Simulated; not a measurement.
# Charge state +1 of C_N in AlN (P6_3mc)

One charge state (+1) of a substitutional impurity in AlN (P6_3mc), run in a cell of 128 host atoms with 1 N taken out and 1 C put in.

Program: an electronic-structure code. Level of theory: plane-wave PAW DFT, PBEsol and HSE06 form with 0.33 exact exchange; relaxation and single points of a defect supercell at fixed charge in a uniform background. Results are calculated unless marked as measured.

This is a report of a sequence of runs, with most program output left out.

In doubt: the hybrid run may have settled on a false gap or state (step 5), so the values of those runs are not to be relied on.

## (1) The structure

The cell holds 128 atoms: 64 Al, 63 N and 1 C. Its edges and angles: a = 14.643 Å, b = 14.643 Å, c = 11.718 Å, α = 125.1°, β = 125.1°, γ = 94.5°. It derives from AlN (space group P6_3mc). Nearest the centre at fractional (0.554, 0.637, 0.750): C121 at 0.00 Å, Al102 at 1.89 Å, Al55 at 1.89 Å, Al117 at 1.89 Å, Al51 at 1.90 Å, N125 at 3.06 Å, N112 at 3.06 Å, N109 at 3.06 Å. The cell carries charge +1.

The host's dielectric constants go in as inputs: (4.48, 4.48, 4.71) for the electrons alone, (8.12, 8.12, 9.65) with the ions, computed on the host (DFPT, PBEsol).

The cell's shortest repeat is 11.7 Å.

## (2) Relaxing the atoms, PBEsol

Each atom starts 0.05 Å or so off its site in a random direction: a symmetric start keeps its symmetry, and would miss off-centre moves and Jahn–Teller distortions. Forces are taken at one point at (¼, ¼, ¼). The cell holds 1 electron fewer than the neutral one, with a uniform background that keeps it neutral on the whole.

Input file qp1.relax/input.yaml:

```yaml
crystal:
  lattice:
    - [-4.65731184, 2.68890019, 4.96862306]
    - [4.65731184, -2.68890019, 4.96862306]
    - [1.55243725, 2.68890025, -4.96862306]
  atoms:
    - { symbol: Al, position: [0.416165, 0.082832, 0.0] }
    - { symbol: Al, position: [0.416165, 0.582832, 0.5] }
    - { symbol: Al, position: [0.916165, 0.082832, 0.5] }
    - { symbol: Al, position: [0.916165, 0.582832, 0.0] }
    - { symbol: Al, position: [0.332832, 0.166165, 0.5] }
    - { symbol: Al, position: [0.332832, 0.666165, 0.0] }
    - { symbol: Al, position: [0.832832, 0.166165, 0.0] }
    - { symbol: Al, position: [0.832832, 0.666165, 0.5] }
    - { symbol: "N", position: [0.107168, 0.273835, 0.5] }
    - { symbol: "N", position: [0.107168, 0.773835, 0.0] }
    - { symbol: "N", position: [0.607168, 0.273835, 0.0] }
    - { symbol: "N", position: [0.607168, 0.773835, 0.5] }
    - { symbol: "N", position: [0.023835, 0.357168, 0.0] }
    - { symbol: "N", position: [0.023835, 0.857168, 0.5] }
    - { symbol: "N", position: [0.523835, 0.357168, 0.5] }
    - { symbol: "N", position: [0.523835, 0.857168, 0.0] }
  supercell: [2, 2, 2]
  defects: [{ substitution: { at: 120, symbol: C } }]
total_charge: 1
basis:
  ecutwfc: 420
  xc_grid: 2
hamiltonian:
  xc: pbesol
  pseudopotentials: { kind: paw, paw: { folder: soft_1 }, xc_functional: pbe }
kpoints:
  mp_grid: { grid: [1, 1, 1], shift: [0.25, 0.25, 0.25] }
scf:
  occupations: { method: fixed }
  max_iter: 60
output:
  forces: true
  charged_corrections:
    epsilon: [4.48, 4.48, 4.71]
    static_epsilon: [8.12, 8.12, 9.65]
    defect_position: [0.553585, 0.636918, 0.75]
relax:
  f_tol: 0.02
  max_steps: 60
  random_displacement: { amplitude: 0.05, seed: 13 }
checkpoint:
  write: "../qp1.relax.run"
  compress: false
  write_wavefunctions: true
  write_every: 100000
```

On the command line:

```sh
dft run input.yaml --threads 32 --pin off --max-ram 84787MiB --backend cuda --events-out ev --progress --plain --runs-dir out --max-vram 78GiB
```

Wall time 2.4 s (1 × NVIDIA GB200 with 32 threads of Arm Neoverse V2, shared host); peak memory 1.3 GiB.

Residual by cycle:

cycle, log10 residual and a bar from the least value:
```
        1        2.5 ##############################
        6        0.0 ##########
       12       -1.1 #
       17       -1.1 ##
       22       -0.2 #########
       28       -0.6 #####
       33       -1.3 
       39       -0.2 #########
       44       -1.2 
       49       -0.2 #########
       55       -0.2 #########
       60       -0.2 #########
```

The run stopped without converging, so none of its numbers is a property of the system.

After 60 cycles the residual stands at 0.64, against 0.46 at cycle 31 and a least value of 0.046. The cap of 60 cycles in the input ended the loop.

The program's message: “Error: did not converge after 60 iterations: dr2 = 6.41e-1 (threshold 1.00e-5), under the density mixer `msr1`, which `scf.mixing.algorithm: auto` chose by the deck's other keys (type `scf.mixing.algo …”

## (3) Relaxing the atoms

The mend: a small smearing, so that levels that cross can share an electron.

qp1.relax_smeared/input.yaml, as its differences from qp1.relax/input.yaml of step 2:

```diff
@@ -34,3 +34,3 @@
 scf:
-  occupations: { method: fixed }
+  occupations: { method: fermi_dirac, width: 0.01 }
   max_iter: 60
@@ -47,3 +47,3 @@
 checkpoint:
-  write: "../qp1.relax.run"
+  write: "../qp1.relax_smeared.run"
   compress: false
```

The job ended after 9.2 s (1 × NVIDIA GB200 with 32 threads; peak memory 1.6 GiB).

The steps of the relaxation:

```csv
step,energy less that of the first step (eV),largest force component (eV/Å)
1,0.0000,2.9894
2,-2.5904,1.7812
3,-3.8960,0.4137
4,-3.9305,0.4234
5,-3.9561,0.1163
6,-3.9592,0.0870
7,-3.9622,0.0294
8,-3.9624,0.0232
9,-3.9626,0.0034
```

The atoms that moved most (Å, from the sites as typed, ahead of the random displacement, the mean shift of all atoms taken out):

```csv
atom,dx,dy,dz,length
C121,0.003,-0.002,0.159,0.160
Al51,-0.005,0.005,-0.115,0.115
Al117,-0.092,0.053,-0.027,0.109
Al102,0.091,0.053,-0.018,0.107
Al55,0.000,-0.105,-0.015,0.106
N108,0.025,0.039,-0.001,0.046
N12,-0.021,-0.041,0.000,0.046
N106,0.046,0.001,-0.002,0.046
```

The largest force component ends at 0.0034 eV/Å, within the tolerance of 0.02 eV/Å. The energy fell by 3.96 eV, counted from the randomly displaced start.

Neighbours of C121 at the end:

```csv
atom,distance (Å)
Al55,1.940
Al102,1.940
Al117,1.944
Al51,2.173
Al114,2.886
N127,2.936
N112,2.943
N125,2.945
```

## (4) Single point on the relaxed structure

The relaxed structure is kept and the sampling changed to a 2×2×2 shifted mesh. This run also reports how far each state near the gap is spread.

The sampling is now a 2×2×2 shifted mesh.

Input file qp1.semi/input.yaml:

```yaml
crystal:
  checkpoint: "../qp1.relax_smeared.run"
  host: checkpoint
total_charge: 1
basis:
  ecutwfc: 420
  xc_grid: 2
hamiltonian:
  xc: pbesol
  pseudopotentials: { kind: paw, paw: { folder: soft_1 }, xc_functional: pbe }
kpoints:
  mp_grid: { grid: [2, 2, 2], shift: [0.5, 0.5, 0.5] }
scf:
  occupations: { method: fermi_dirac, width: 0.01 }
  max_iter: 60
output:
  forces: true
  charged_corrections:
    epsilon: [4.48, 4.48, 4.71]
    static_epsilon: [8.12, 8.12, 9.65]
    defect_position: [0.553585, 0.636918, 0.75]
  eigenvalues: true
  eigenstates: { localisation: true }
checkpoint:
  read: "../qp1.relax_smeared.run"
  write: "../qp1.semi.run"
  compress: false
  write_wavefunctions: false
  write_every: 100000
```

Run time: 4.5 s. Hardware: 1 × NVIDIA GB200 with 32 threads; peak memory 2 GiB; 45 s of CPU time.

Under PBEsol at a 2×2×2 shifted mesh the largest force component on this structure is 0.07 eV/Å.

From eigenstates.tsv, first k-point; energies on the run's zero. The participation number counts the atoms that a state is spread over, of 128; bands count from 0.

```csv
spin,band,energy (eV),occupation,participation,largest share on,share
both,249,6.780,2.00,64.2,N14,0.03
both,250,6.830,2.00,51.8,N60,0.03
both,251,6.835,2.00,57.7,N25,0.04
both,252,6.855,2.00,54.7,C121,0.08
both,253,7.036,2.00,9.2,C121,0.31
both,254,7.166,2.00,7.1,C121,0.34
both,255,7.297,0.00,6.5,C121,0.37
both,256,12.290,0.00,91.6,N28,0.03
both,257,12.341,0.00,105.6,N92,0.02
both,258,12.369,0.00,103.2,Al83,0.02
both,259,12.372,0.00,118.9,Al98,0.01
```

Under PBEsol at the first k-point of a 2×2×2 shifted mesh, the highest filled state is spread over 7 of 128 atoms, and the lowest empty one, 0.13 eV above it, is spread over 6 of 128 atoms.

## (5) Relaxing the atoms, HSE06 form with 0.33 exact exchange

A change of functional changes the forces, most of all where a carrier localises, so the structure is relaxed again under HSE06 form with 0.33 exact exchange.

The sampling is now the zone centre alone.

Input file qp1.hrelax/input.yaml:

```yaml
crystal:
  checkpoint: "../qp1.relax_smeared.run"
  host: checkpoint
total_charge: 1
basis:
  ecutwfc: 420
  xc_grid: 2
hamiltonian:
  xc: { preset: hse06, exx: 0.33 }
  pseudopotentials: { kind: paw, paw: { folder: soft_1 } }
kpoints:
  mp_grid: { grid: [1, 1, 1] }
scf:
  occupations: { method: fermi_dirac, width: 0.01 }
  max_iter: 60
output:
  forces: true
  charged_corrections:
    epsilon: [4.48, 4.48, 4.71]
    static_epsilon: [8.12, 8.12, 9.65]
    defect_position: [0.553585, 0.636918, 0.75]
relax:
  f_tol: 0.02
  max_steps: 40
  escape_saddle: false
checkpoint:
  read: "../qp1.relax_smeared.run"
  write: "../qp1.hrelax.run"
  compress: false
  write_wavefunctions: true
  write_every: 100000
```

Wall time 58 s (1 × NVIDIA GB200 with 32 threads); peak memory 2 GiB.

The steps of the relaxation:

```csv
step,energy less that of the first step (eV),largest force component (eV/Å)
1,0.0000,1.2706
2,-0.1013,0.9723
3,-0.2191,0.4013
4,-0.0597,0.9947
5,-0.2673,0.2535
6,-0.2918,0.1348
7,-0.3018,0.0910
8,-0.3018,0.0718
9,-0.3039,0.0166
10,-0.3039,0.0166
```

Relaxation step 4 was tried and not accepted.

The atoms that moved most (Å):

```csv
atom,dx,dy,dz,length
Al51,0.003,-0.004,-0.469,0.469
C121,-0.002,0.002,0.115,0.115
N28,-0.001,0.000,0.105,0.105
Al22,0.000,-0.068,-0.033,0.076
Al39,0.059,0.034,-0.033,0.075
Al24,-0.057,0.033,-0.034,0.074
N32,0.000,-0.022,-0.037,0.043
Al117,-0.018,0.011,0.037,0.042
```

The largest force component ends at 0.0166 eV/Å, within the tolerance of 0.02 eV/Å. The energy fell by 0.30 eV.

Neighbours of C121 at the end:

```csv
atom,distance (Å)
Al55,1.944
Al102,1.944
Al117,1.947
Al51,2.757
Al114,2.800
N112,2.854
N125,2.854
N127,2.858
```

## (6) Single point on the relaxed structure

This run also reports how far each state near the gap is spread.

Input file qp1.hyb/input.yaml:

```yaml
crystal:
  checkpoint: "../qp1.hrelax.run"
  host: checkpoint
total_charge: 1
basis:
  ecutwfc: 420
  xc_grid: 2
hamiltonian:
  xc: { preset: hse06, exx: 0.33 }
  pseudopotentials: { kind: paw, paw: { folder: soft_1 } }
kpoints:
  mp_grid: { grid: [1, 1, 1] }
scf:
  occupations: { method: fermi_dirac, width: 0.01 }
  max_iter: 60
output:
  forces: true
  charged_corrections:
    epsilon: [4.48, 4.48, 4.71]
    static_epsilon: [8.12, 8.12, 9.65]
    defect_position: [0.553585, 0.636918, 0.75]
  eigenvalues: true
  eigenstates: { localisation: true }
checkpoint:
  read: "../qp1.hrelax.run"
  write: "../qp1.hyb.run"
  compress: false
  write_wavefunctions: false
  write_every: 100000
```

Wall time 11 s (1 × NVIDIA GB200 with 32 threads); peak memory 1.9 GiB; 71 s of CPU time.

Under HSE06 form with 0.33 exact exchange at the zone centre alone, the highest filled state is spread over 7 of 128 atoms, and the lowest empty one, 2.31 eV above it, is spread over 3 of 128 atoms.

## (7) Single point

The energy is taken again at one point at (¼, ¼, ¼), on the same structure.

The sampling is now one point at (¼, ¼, ¼).

qp1.hybq/input.yaml, as its differences from qp1.hyb/input.yaml of step 6:

```diff
@@ -11,3 +11,3 @@
 kpoints:
-  mp_grid: { grid: [1, 1, 1] }
+  mp_grid: { grid: [1, 1, 1], shift: [0.25, 0.25, 0.25] }
 scf:
@@ -22,6 +22,5 @@
   eigenvalues: true
-  eigenstates: { localisation: true }
 checkpoint:
   read: "../qp1.hrelax.run"
-  write: "../qp1.hyb.run"
+  write: "../qp1.hybq.run"
   compress: false
```

Run time: 13 s. Hardware: 1 × NVIDIA GB200 with 32 threads; peak memory 3.7 GiB.

Under HSE06 form with 0.33 exact exchange at one point at (¼, ¼, ¼) the largest force component on this structure is 0.06 eV/Å. Filled and empty levels lie 2.34 eV apart.

From the caveats of place-levels on the HSE06 form with 0.33 exact exchange run of this state at one point at (¼, ¼, ¼), each cut to its opening words:

- charge +1: its energy less the host's errs by more the larger the cell: their exchange is not summed between the same points
- charge +1: how wide its charge is, is not read beside other atoms or cores, and a band state would take no correction

## (8) Results

```yaml
charge: +1
total_moment: none, the run has no spin polarisation
energy_over_the_lowest_state_of_this_charge_uncorrected: 0.40 eV
energy_gained_in_the_first_finished_relaxation_of_this_state_as_set_up: 3.96 eV, from the randomly displaced start
largest_displacement_from_the_ideal_sites_hse06_form_with_0p33_exact_exchange: 0.59 Å, counted against the far atoms
neighbours_of_c121_hse06_form_with_0p33_exact_exchange: Al 1.94, Al 1.94, Al 1.95, Al 2.76, Al 2.80, N 2.85, N 2.85, N 2.86 Å
correction_by_place_levels_image_charge_and_alignment_hse06_form_with_0p33_exact_exchange: 0.18 eV
move_of_c121_off_its_site: 0.27 Å
highest_filled_state_at_the_first_k_point_pbesol_2x2x2_shifted_mesh: spread over 7 of 128 atoms
lowest_empty_state_at_the_first_k_point_pbesol_2x2x2_shifted_mesh: 0.13 eV above it, spread over 6 of 128 atoms
highest_filled_state_at_the_first_k_point_hse06_form_with_0p33_exact_exchange_zone_centre_alone: spread over 7 of 128 atoms
lowest_empty_state_at_the_first_k_point_hse06_form_with_0p33_exact_exchange_zone_centre_alone: 2.31 eV above it, spread over 3 of 128 atoms
```

At charge +1 the cell relaxes by 3.96 eV from its start (a figure that depends in part on that start) in its first finished relaxation; after the last one (HSE06 form with 0.33 exact exchange) atoms stand up to 0.59 Å from the ideal sites; at the first k-point (PBEsol, 2×2×2 shifted mesh) the highest filled state is spread over 7 of 128 atoms and the lowest empty one lies 0.13 eV above it. place-levels (HSE06 form with 0.33 exact exchange) holds charge +1 at 2 μB (lowest) and 0 μB (0.37 eV over the lowest), and puts (+1/0) at 0.96 eV above the valence top, with a gap of 6.07 eV. Another run of this charge, with another spin or start, lies 0.40 eV lower under HSE06 form with 0.33 exact exchange at one point at (¼, ¼, ¼), so this is not the ground state. The energy fell by 3.963 eV from the randomly displaced start; against the sites as typed, C121 ends farthest off, by 0.16 Å, once the mean shift is taken out. Under HSE06 form with 0.33 exact exchange, first to last step the energy falls by 0.304 eV; the largest move, 0.47 Å, is that of Al51. Fixed occupations did not converge here, and a width of 0.01 eV did. Keep in mind (HSE06 form with 0.33 exact exchange results): sampling at the zone centre alone can move energies of charged and open-shell states by tenths of an eV or more in cells of this size.

[Logs are printed without paths, hosts, clocks, repeated set-up lines and the standing remarks that a program may print on its own settings, such as how far it seeks lower states.]

[Hosts, paths, dates, database ids (printed as entryN), source tags and the programs' standing remarks are cut or masked in the printed files.]

[A defect's name tells the site on which it was built; relaxed atoms can leave that site.]

[For some hosts the program warned that the k-mesh of the response run may be too coarse for force constants and the static dielectric constant; such warnings are not shown here.]
